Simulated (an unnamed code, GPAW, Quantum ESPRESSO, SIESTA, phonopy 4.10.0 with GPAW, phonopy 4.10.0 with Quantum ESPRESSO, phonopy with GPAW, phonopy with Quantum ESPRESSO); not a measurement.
## Fe (Iron-alpha): phonons from several programs

Wanted: supercells of Fe (Iron-alpha) of one size, with several sources of forces.

Program: Quantum ESPRESSO 7.5. Level of theory: DFT PBE, scalar-relativistic, plane waves, JTH PAW pseudopotentials, collinear spin (first level). Results are calculated unless marked as measured.

## 1. The starting structure

It takes space group Im-3m (No. 229, cubic). Conventional cell: a = 2.866 Å, b = 2.866 Å, c = 2.866 Å, α = 90.00°, β = 90.00°, γ = 90.00°. Nearest to Fe lie 8 Fe at 2.48 Å.

Coordinates:

```cif
data_structure
_symmetry_space_group_name_H-M 'Im-3m'
_symmetry_Int_Tables_number 229
_cell_length_a 2.8665
_cell_length_b 2.8665
_cell_length_c 2.8665
_cell_angle_alpha 90.000
_cell_angle_beta 90.000
_cell_angle_gamma 90.000
_cell_volume 23.55
loop_
_atom_site_label
_atom_site_type_symbol
_atom_site_symmetry_multiplicity
_atom_site_Wyckoff_symbol
_atom_site_fract_x
_atom_site_fract_y
_atom_site_fract_z
_atom_site_occupancy
Fe1 Fe 2 a 0.00000 0.00000 0.00000 1
```

## 2. A first look

A cheap run with smearing and empty bands tells whether the crystal has a gap and keeps its moments, which sets the smearing width and the k meshes later on.

This step: DFT PBE, scalar-relativistic, plane waves, PAW; PAW set soft_1 (unnamed code).

input.yaml reads:

```yaml
crystal:
  lattice:
    - [-1.43325, 1.43325, 1.43325]
    - [1.43325, -1.43325, 1.43325]
    - [1.43325, 1.43325, -1.43325]
  atoms:
    - { symbol: Fe, position: [0.0, 0.0, 0.0], spin: 4.0 }
kpoints:
  mp_grid: { grid: [8, 8, 8] }
hamiltonian:
  xc: pbe
  pseudopotentials: { kind: paw, paw: { folder: soft_1 } }
scf:
  occupations: { method: gaussian, width: 0.1 }
output:
  forces: true
  stress: true
  eigenvalues: true
  populations: true
magnetization:
  spin_polarized: true
```

The run is started by

```
> dft run input.yaml --threads 4 --pin off --max-ram 9216MiB --backend cpu --events-out ev --progress --plain --runs-dir out
```

Numbers of over 12 decimals in the logs are rounded to 6 here.

Output:

```text
Engine: dft, aarch64-unknown-linux-gnu
Pseudopotentials: kind: paw
Pseudopotential: Fe, paw, valence charge 16, recommended cutoff 420 eV (normal), soft_1/Fe.paw
Functional definition: PBE
  parameter kappa = 0.804
  parameter beta = 0.066725
  exchange = pbe_x(kappa = kappa, mu = beta*pi^2/3)
  correlation = pbe_c(beta = beta)
Crystal: 1 atoms, lattice volume = 11.777 Å³
Basis set: ecut = 420 eV, 225 PW (Γ), exchange–correlation on 36×36×36 points (8 copies of the dense FFT grid, shifted against one another)
Bands: 14, of which v1, the nominal top of the filled ones, is band 8 counted from 1 (7 counted from 0)
Symmetry: 48 space group operations
Space group: Im-3m (ITA 229), of the structure as read, at distance tolerance 2.3e-5 Å
Magnetic group: BNS 229.140 (UNI 1642), of the structure as read, at distance tolerance 2.3e-5 Å
k-points: 29 of 512
[...]
--- Forces (eV/Å), atoms counted from 1 ---
  atom   1  Fe    -0.00000000     0.00000000     0.00000000
  max |Σ_I F_I| component: 7.60e-32 eV/Å
--- Stress (GPa, compression-positive) ---
       -3.760254      -0.000000       0.000000
       -0.000000      -3.760254       0.000000
        0.000000      -0.000000      -3.760254
  P = ⅓ Tr σ = -3.7603 GPa (-37.603 kbar)
--- Band table (eV; the first three rows and the last of 58) ---
  k-point 0 ↑: bands = [... 4 lower, 9.3000, 15.3240, 15.3240, 15.3240, 16.5339, 16.5339, 41.6842, 41.6842, ... 2 higher]
  k-point 1 ↑: bands = [... 4 lower, 9.9199, 15.1641, 15.2977, 15.6484, 16.4010, 16.5482, 38.5053, 40.7088, ... 2 higher]
  k-point 2 ↑: bands = [... 4 lower, 11.5177, 14.7921, 15.2036, 16.3669, 16.4936, 16.5987, 32.9106, 38.1640, ... 2 higher]
  k-point 28 ↓: bands = [... 4 lower, 14.8230, 14.8230, 20.0713, 20.0713, 20.0713, 27.4654, 27.4654, 27.4654, ... 2 higher]
--- Löwdin populations: 1 site ---
  site symbol       q [e]    m [muB]
     0     Fe     15.7696     2.4338
  spilling = 0.014401 (of n_electrons = 16.000000)
[key lines of the parts left out:]
SCF converged after 10 iterations
Magnetization: 2.3504 μB (9.1752 up, 6.8248 down)
Free energy (F): -4480.470792 eV
Fermi energy:    17.606181 eV
```

It took 3.4 s on 4 threads of Arm Neoverse V2, shared host; peak memory 0.23 GiB; 1.7 s of CPU time.

Numbers from this step:

| Property | Result |
| --- | --- |
| site moments | 2.408 μB |
| pressure | -3.760 GPa |
| volume per atom | 11.78 Å³ |
| gap on the k-mesh | 0 eV |

No gap opens on this mesh, so smearing is kept; the start stands at -3.8 GPa.

## 3. The level's own cell, Quantum ESPRESSO PBE

A level has its own equilibrium cell, which is sought here; levels that aren't relaxed below take the first one's cell. Plane waves with collinear spin potentials: the basis doesn't move with the atoms and converges with the cutoff.

This step: DFT PBE, scalar-relativistic, plane waves, JTH PAW pseudopotentials, collinear spin (Quantum ESPRESSO 7.5).

relax.py reads:

```python
import os
import numpy as np
from ase.io import read, write
from ase.calculators.espresso import Espresso, EspressoProfile
from ase.constraints import FixSymmetry
from ase.optimize import BFGS
from ase.filters import FrechetCellFilter

moments = [2.92]
def calculator(label):
    return Espresso(profile=EspressoProfile(command='mpirun -n 4 pw.x -nk 4', pseudo_dir=os.path.abspath('pseudo')), directory=label,
                    pseudopotentials={'Fe': 'Fe.upf'}, kpts=(20, 20, 20),
                    input_data=dict(ecutwfc=68.0, ecutrho=340.0, occupations='smearing', smearing='fd', degauss=0.00735, conv_thr=1e-10,
                                    mixing_beta=0.4, electron_maxstep=200, tprnfor=True, tstress=True))

atoms = read('POSCAR')
atoms.set_initial_magnetic_moments(moments)
atoms.set_constraint(FixSymmetry(atoms, symprec=1e-3))
atoms.calc = calculator('relax')
opt = BFGS(FrechetCellFilter(atoms), trajectory='relax.traj')
if not opt.run(fmax=0.002, steps=80):
    raise RuntimeError('relaxation not converged')
print('cell', atoms.cell.cellpar().round(4), 'volume per atom', round(atoms.get_volume() / len(atoms), 4))
```

POSCAR reads:

```
Fe
 1.0000000000000000
    -1.4332499999999999    1.4332499999999999    1.4332499999999999
     1.4332499999999999   -1.4332499999999999    1.4332499999999999
     1.4332499999999999    1.4332499999999999   -1.4332499999999999
 Fe 
   1
Direct
 -0.0000000000000000  0.0000000000000000  0.0000000000000000
```

The run is started by

```
> python relax.py
```

Output:

```text
[clock times left out]
Step          Energy          fmax
BFGS:    0    -4480.028918        0.348382
BFGS:    1    -4480.032329        0.162070
BFGS:    2    -4480.032889        0.013218
BFGS:    3    -4480.032929        0.001305
cell [  2.4603   2.4603   2.4603 109.4712 109.4712 109.4712] volume per atom 11.4637
```

Step by step:

```csv
step,energy less that of the first step (eV),volume (Å³)
1,0.0000,11.78
2,-0.0034,11.60
3,-0.0040,11.45
4,-0.0040,11.46
```

```csv
"conventional cell, symmetrised",before,after,change
a (Å),2.866,2.841,-0.9 %
b (Å),2.866,2.841,-0.9 %
c (Å),2.866,2.841,-0.9 %
volume (Å³/atom),11.78,11.46,-2.7 %
```

The relaxed structure:

```cif
data_structure
_symmetry_space_group_name_H-M 'P 1'
_symmetry_Int_Tables_number 1
_cell_length_a 2.4603
_cell_length_b 2.4603
_cell_length_c 2.4603
_cell_angle_alpha 109.471
_cell_angle_beta 109.471
_cell_angle_gamma 109.471
_cell_volume 11.46
loop_
_atom_site_label
_atom_site_type_symbol
_atom_site_fract_x
_atom_site_fract_y
_atom_site_fract_z
_atom_site_occupancy
Fe1 Fe 0.00000 0.00000 0.00000 1
```

Worked out from the results:

| Item | Value |
| --- | --- |
| volume per atom | 11.46 Å³ |
| site moments | 2.235 μB |

The cutoff is raised for this step, since the stress converges more slowly than the forces and a low one would shrink the cell.

## 4. Forces on displaced supercells, Quantum ESPRESSO PBE (own cell)

Moving one atom of a 2×2×2 supercell by 0.02 Å and reading all forces gives a row of force constants; symmetry keeps the number of cells small.

forces.py reads:

```python
import os
import numpy as np
from ase.io import read, write
from ase.calculators.espresso import Espresso, EspressoProfile
from glob import glob

moments = [2.92]
def calculator(label):
    return Espresso(profile=EspressoProfile(command='mpirun -n 4 pw.x -nk 4', pseudo_dir=os.path.abspath('pseudo')), directory=label,
                    pseudopotentials={'Fe': 'Fe.upf'}, kpts=(8, 8, 8),
                    input_data=dict(ecutwfc=50.0, ecutrho=250.0, occupations='smearing', smearing='fd', degauss=0.00735, conv_thr=1e-10,
                                    mixing_beta=0.4, electron_maxstep=200, tprnfor=True, tstress=False))

forces = []
for name in sorted(glob('POSCAR-*')):
    atoms = read(name, format='vasp')
    atoms.set_initial_magnetic_moments(np.repeat(moments, 8))
    atoms.calc = calculator(name.replace('POSCAR', 'disp'))
    forces.append(atoms.get_forces())
    print(name, 'energy', round(atoms.get_potential_energy(), 6), 'eV  largest force', round(float(abs(forces[-1]).max()), 5), 'eV/A', flush=True)
np.save('forces.npy', np.array(forces))
```

POSCAR reads:

```
Fe
 1.0000000000000000
    -1.4204374000000000    1.4204374000000000    1.4204373999999997
     1.4204374000000000   -1.4204374000000002    1.4204374000000002
     1.4204374000000000    1.4204374000000002   -1.4204374000000002
 Fe 
   1
Direct
 -0.0000000000000000  0.0000000000000000  0.0000000000000000
```

displace.py reads:

```python
import phonopy
from phonopy.interface.calculator import read_crystal_structure, write_supercells_with_displacements

cell, info = read_crystal_structure('POSCAR', interface_mode='vasp')
cell.magnetic_moments = [2.92]
ph = phonopy.Phonopy(cell, supercell_matrix=[2, 2, 2], primitive_matrix='P')
ph.generate_displacements(distance=0.02)
write_supercells_with_displacements('vasp', ph.supercell, ph.supercells_with_displacements)
ph.save('phonopy_disp.yaml')
print(len(ph.supercells_with_displacements), 'displaced supercells of', len(ph.supercell), 'atoms')
```

The run is started by

```
> python displace.py
> python forces.py
```

Output:

```text
POSCAR-001 energy -35840.151963 eV  largest force 0.13057 eV/A
```

The largest force component is 0.13 eV/Å. The forces are taken at 50 Ry, well under the cutoff of the relaxation, so they carry a larger basis error.

## 5. Force constants by phonopy, Quantum ESPRESSO PBE (own cell)

Forces over shifts give the constants, symmetry fills in the rest, and the drift of the forces is removed so that the acoustic modes vanish at Γ. Only wavevectors that fit the supercell are exact.

phonons.py reads:

```python
import numpy as np
import phonopy

ph = phonopy.load('phonopy_disp.yaml', produce_fc=False, is_nac=False)
f = np.load('forces.npy')
ph.forces = f - f.mean(axis=1, keepdims=True)
ph.produce_force_constants()
ph.symmetrize_force_constants()
ph.run_mesh([2, 2, 2], is_gamma_center=True)
for q, w, x in zip(ph.mesh.qpoints, ph.mesh.weights, ph.mesh.frequencies):
    print('q', np.round(q, 4), 'weight', w, 'THz', np.round(x, 3))
ph.run_mesh([15, 15, 15], is_gamma_center=True)
ph.run_thermal_properties(temperatures=[100, 300], cutoff_frequency=0.05)
for t, F, S, C in zip(*ph.thermal_properties.thermal_properties):
    print(f'T {t:.0f} K  F {F:.3f} kJ/mol  S {S:.3f} J/K/mol  Cv {C:.3f} J/K/mol')
```

The run is started by

```
> python phonons.py
```

Output:

```text
q [0. 0. 0.] weight 1 THz [-0. -0.  0.]
q [-0.5  0.   0. ] weight 6 THz [5.114 6.476 9.504]
q [-0.5 -0.5  0.5] weight 1 THz [8.891 8.891 8.891]
T 100 K  F 3.940 kJ/mol  S 5.227 J/K/mol  Cv 11.242 J/K/mol
T 300 K  F 0.767 kJ/mol  S 24.949 J/K/mol  Cv 22.491 J/K/mol
```

Worked out from the results:

```
share of modes beyond 3i cm⁻¹ on the dense interpolated mesh       : 0
lowest frequency on the path                                       : 0 cm⁻¹
lowest mode on the q mesh (acoustic ones at the zone centre apart) : 170.6 cm⁻¹
```

Frequencies (cm⁻¹) at each irreducible wavevector; negative means imaginary. Frequencies by wavevector:

```csv
q (fractions),star,mode 1,mode 2,mode 3
0 0 0,1,0,0,0
-0.5 0 0,6,170.6,216,317
-0.5 -0.5 0.5,1,296.6,296.6,296.6
```

Phonopy, no LO-TO term. Phonon branches along the path, in cm⁻¹:

```csv
point,branch 1,branch 2,branch 3
Γ,0,0,0
halfway,213,213,252
H,297,297,297
halfway,242,259,307
N,171,216,317
halfway,121,153,224
Γ,0,0,0
halfway,164,164,254
P,257,257,257
halfway,213,288,288
H,297,297,297
jump to P,257,257,257
halfway,201,238,301
N,171,216,317
```

The phonon branches as a text plot (rows in cm⁻¹):

```
    310 |               *******                               ***
    297 |         ******       *                      *****  *
    284 |        * *  **                     **    ***   *  *
    271 |       * *     *       *           *  * **     *  *
    258 |      * *      **                 *    *          **
    244 |       *        **                    * *     *   * *
    231 |     *            *              *   *       *     * *
    218 |      *            ***  *           *    *  *         **
    205 |                 *    *                   **        *
    192 |    *             *    * *      *  *                 *
    178 |     *             *                                  *
    165 |                    **            *                    *
    152 |   **                 *** *    *
    139 |                                 *
    125 |                        **
    112 |   *                      *     *
     99 |  *                      *    *
     86 |                          **   *
     73 |  *
     59 | *                         *  *
     46 | *                         **
     33 |                            *
     20 |                            *
      7 |*                            *
         Γ           H       N        Γ         P        H|P    N
```

The lowest mode on the 2×2×2 mesh, acoustic ones at Γ apart, lies at 171 cm⁻¹.

## 6. Relaxing the cell, GPAW PBE

A level has its own equilibrium cell, which is sought here; levels that aren't relaxed below take the first one's cell. Plane waves don't move with the atoms and converge with the cutoff; the PAW setups add fixed atomic parts.

This step: DFT PBE, scalar-relativistic, plane waves, GPAW PAW setups, collinear spin (GPAW 26.7.0).

relax.py reads:

```python
import os
import numpy as np
from ase.io import read, write
from gpaw import GPAW, PW, FermiDirac
from ase.constraints import FixSymmetry
from ase.optimize import BFGS
from ase.filters import FrechetCellFilter

moments = [2.92]
def calculator(label):
    return GPAW(mode=PW(650), xc='PBE', kpts={'size': (20, 20, 20), 'gamma': True}, occupations=FermiDirac(0.1),
                convergence={'forces': 1e-4, 'density': 1e-7}, maxiter=200, txt=label + '.txt')

atoms = read('POSCAR')
atoms.set_initial_magnetic_moments(moments)
atoms.set_constraint(FixSymmetry(atoms, symprec=1e-3))
atoms.calc = calculator('relax')
opt = BFGS(FrechetCellFilter(atoms), trajectory='relax.traj')
if not opt.run(fmax=0.002, steps=80):
    raise RuntimeError('relaxation not converged')
print('cell', atoms.cell.cellpar().round(4), 'volume per atom', round(atoms.get_volume() / len(atoms), 4))
```

POSCAR is that of step 4.

The run is started by

```
> mpirun -n 4 gpaw python relax.py
```

Output:

```text
[clock times left out]
Step          Energy          fmax
BFGS:    0       -9.046446        0.013191
BFGS:    1       -9.046410        0.005405
BFGS:    2       -9.046394        0.000064
cell [  2.4595   2.4595   2.4595 109.4712 109.4712 109.4712] volume per atom 11.4528
cell [  2.4595   2.4595   2.4595 109.4712 109.4712 109.4712] volume per atom 11.4528
cell [  2.4595   2.4595   2.4595 109.4712 109.4712 109.4712] volume per atom 11.4528
cell [  2.4595   2.4595   2.4595 109.4712 109.4712 109.4712] volume per atom 11.4528
```

Hardware: 4 MPI ranks.

Little changed from the start: no atom moved by 0.005 Å and no cell edge by 0.1 %.

Numbers from this step:

* volume per atom: 11.45 Å³
* site moments: 2.214 μB

Its volume is 0.1 % below that of the first level. The cutoff is raised for this step, since the stress converges more slowly than the forces and a low one would shrink the cell.

## 7. Displaced cells, GPAW PBE (own cell)

forces.py reads:

```python
import os
import numpy as np
from ase.io import read, write
from gpaw import GPAW, PW, FermiDirac
from glob import glob
from ase.parallel import parprint, world

moments = [2.92]
def calculator(label):
    return GPAW(mode=PW(600), xc='PBE', kpts={'size': (8, 8, 8), 'gamma': True}, occupations=FermiDirac(0.1),
                convergence={'forces': 1e-4, 'density': 1e-7}, maxiter=200, txt=label + '.txt')

forces = []
for name in sorted(glob('POSCAR-*')):
    atoms = read(name, format='vasp')
    atoms.set_initial_magnetic_moments(np.repeat(moments, 8))
    atoms.calc = calculator(name.replace('POSCAR', 'disp'))
    forces.append(atoms.get_forces())
    parprint(name, 'energy', round(atoms.get_potential_energy(), 6), 'eV  largest force', round(float(abs(forces[-1]).max()), 5), 'eV/A', flush=True)
if world.rank == 0:
    np.save('forces.npy', np.array(forces))
```

POSCAR reads:

```
Fe
 1.0000000000000000
    -1.4199840000000004    1.4199839999999992    1.4199839999999990
     1.4199839999999992   -1.4199840000000006    1.4199839999999995
     1.4199839999999990    1.4199839999999990   -1.4199840000000004
 Fe 
   1
Direct
 -0.0000000000000000  0.0000000000000000  0.0000000000000000
```

displace.py is that of step 4.

The run is started by

```
> python displace.py
> mpirun -n 4 gpaw python forces.py
```

Output:

```text
POSCAR-001 energy -72.199027 eV  largest force 0.13264 eV/A
```

Worked out from the results:

```yaml
net_force_left_over_by_displaced_cell: 0 eV/Å
```

The largest force component is 0.13 eV/Å.

## 8. Force constants by phonopy, GPAW PBE (own cell)

phonons.py is that of step 5.

The run is started by

```
> python phonons.py
```

Output:

```text
q [0. 0. 0.] weight 1 THz [-0. -0.  0.]
q [-0.5  0.   0. ] weight 6 THz [5.324 6.509 9.535]
q [-0.5 -0.5  0.5] weight 1 THz [8.884 8.884 8.884]
T 100 K  F 3.983 kJ/mol  S 5.078 J/K/mol  Cv 11.085 J/K/mol
T 300 K  F 0.854 kJ/mol  S 24.697 J/K/mol  Cv 22.454 J/K/mol
```

Worked out from the results:

- lowest mode on the q mesh (acoustic ones at the zone centre apart): 177.6 cm⁻¹

Frequencies (cm⁻¹) at each irreducible wavevector; negative means imaginary. Frequencies by wavevector:

```csv
q (fractions),star,mode 1,mode 2,mode 3
0 0 0,1,0,0,0
-0.5 0 0,6,177.6,217.1,318.1
-0.5 -0.5 0.5,1,296.3,296.3,296.3
```

Phonopy, no LO-TO term. The phonon branches at the labelled points (cm⁻¹):

```csv
point,branch 1,branch 2,branch 3
Γ,0,0,0
halfway,213,213,254
H,296,296,296
halfway,244,260,307
N,178,217,318
halfway,126,154,225
Γ,0,0,0
halfway,168,168,255
P,261,261,261
halfway,216,289,289
H,296,296,296
jump to P,261,261,261
halfway,206,240,303
N,178,217,318
```

The phonon branches as a text plot (rows in cm⁻¹):

```
    311 |                ******                               ***
    298 |         *******      *                       ****  *
    285 |        * *  **                     **    ****  *  *
    272 |       * *     *       *           *  * **     *  *
    258 |      * *      **                 *    *          **
    245 |                **                   ** *     *     *
    232 |     * *          *              *           *     * *
    219 |      *          * ***  *           *    *  *       * **
    205 |                  *   *                   **
    192 |    *              *   * *      *  *                 *
    179 |     *              **                                **
    166 |                      *           *
    152 |   **                  ** *    *
    139 |                                 *
    126 |                        **
    113 |   *                     **     *
     99 |  *                           *
     86 |                          **   *
     73 |  *
     60 | *                         *  *
     46 | *                         **
     33 |                            *
     20 |                            *
      7 |*                            *
         Γ           H       N        Γ         P        H|P    N
```

The highest mode goes from 317.0 cm⁻¹ in the first level to 318.1 cm⁻¹, in a cell 0.1 % smaller.

(Continued in part 2 of 2.)

[Host names and launcher messages were left out of these logs when they were recorded.]

[Logs are printed without paths, hosts, clocks, repeated set-up lines and the standing remarks that a program may print on its own settings, such as how far it seeks lower states.]

[Hosts, paths, dates, database ids (printed as entryN), source tags and the programs' standing remarks are cut or masked in the printed files.]
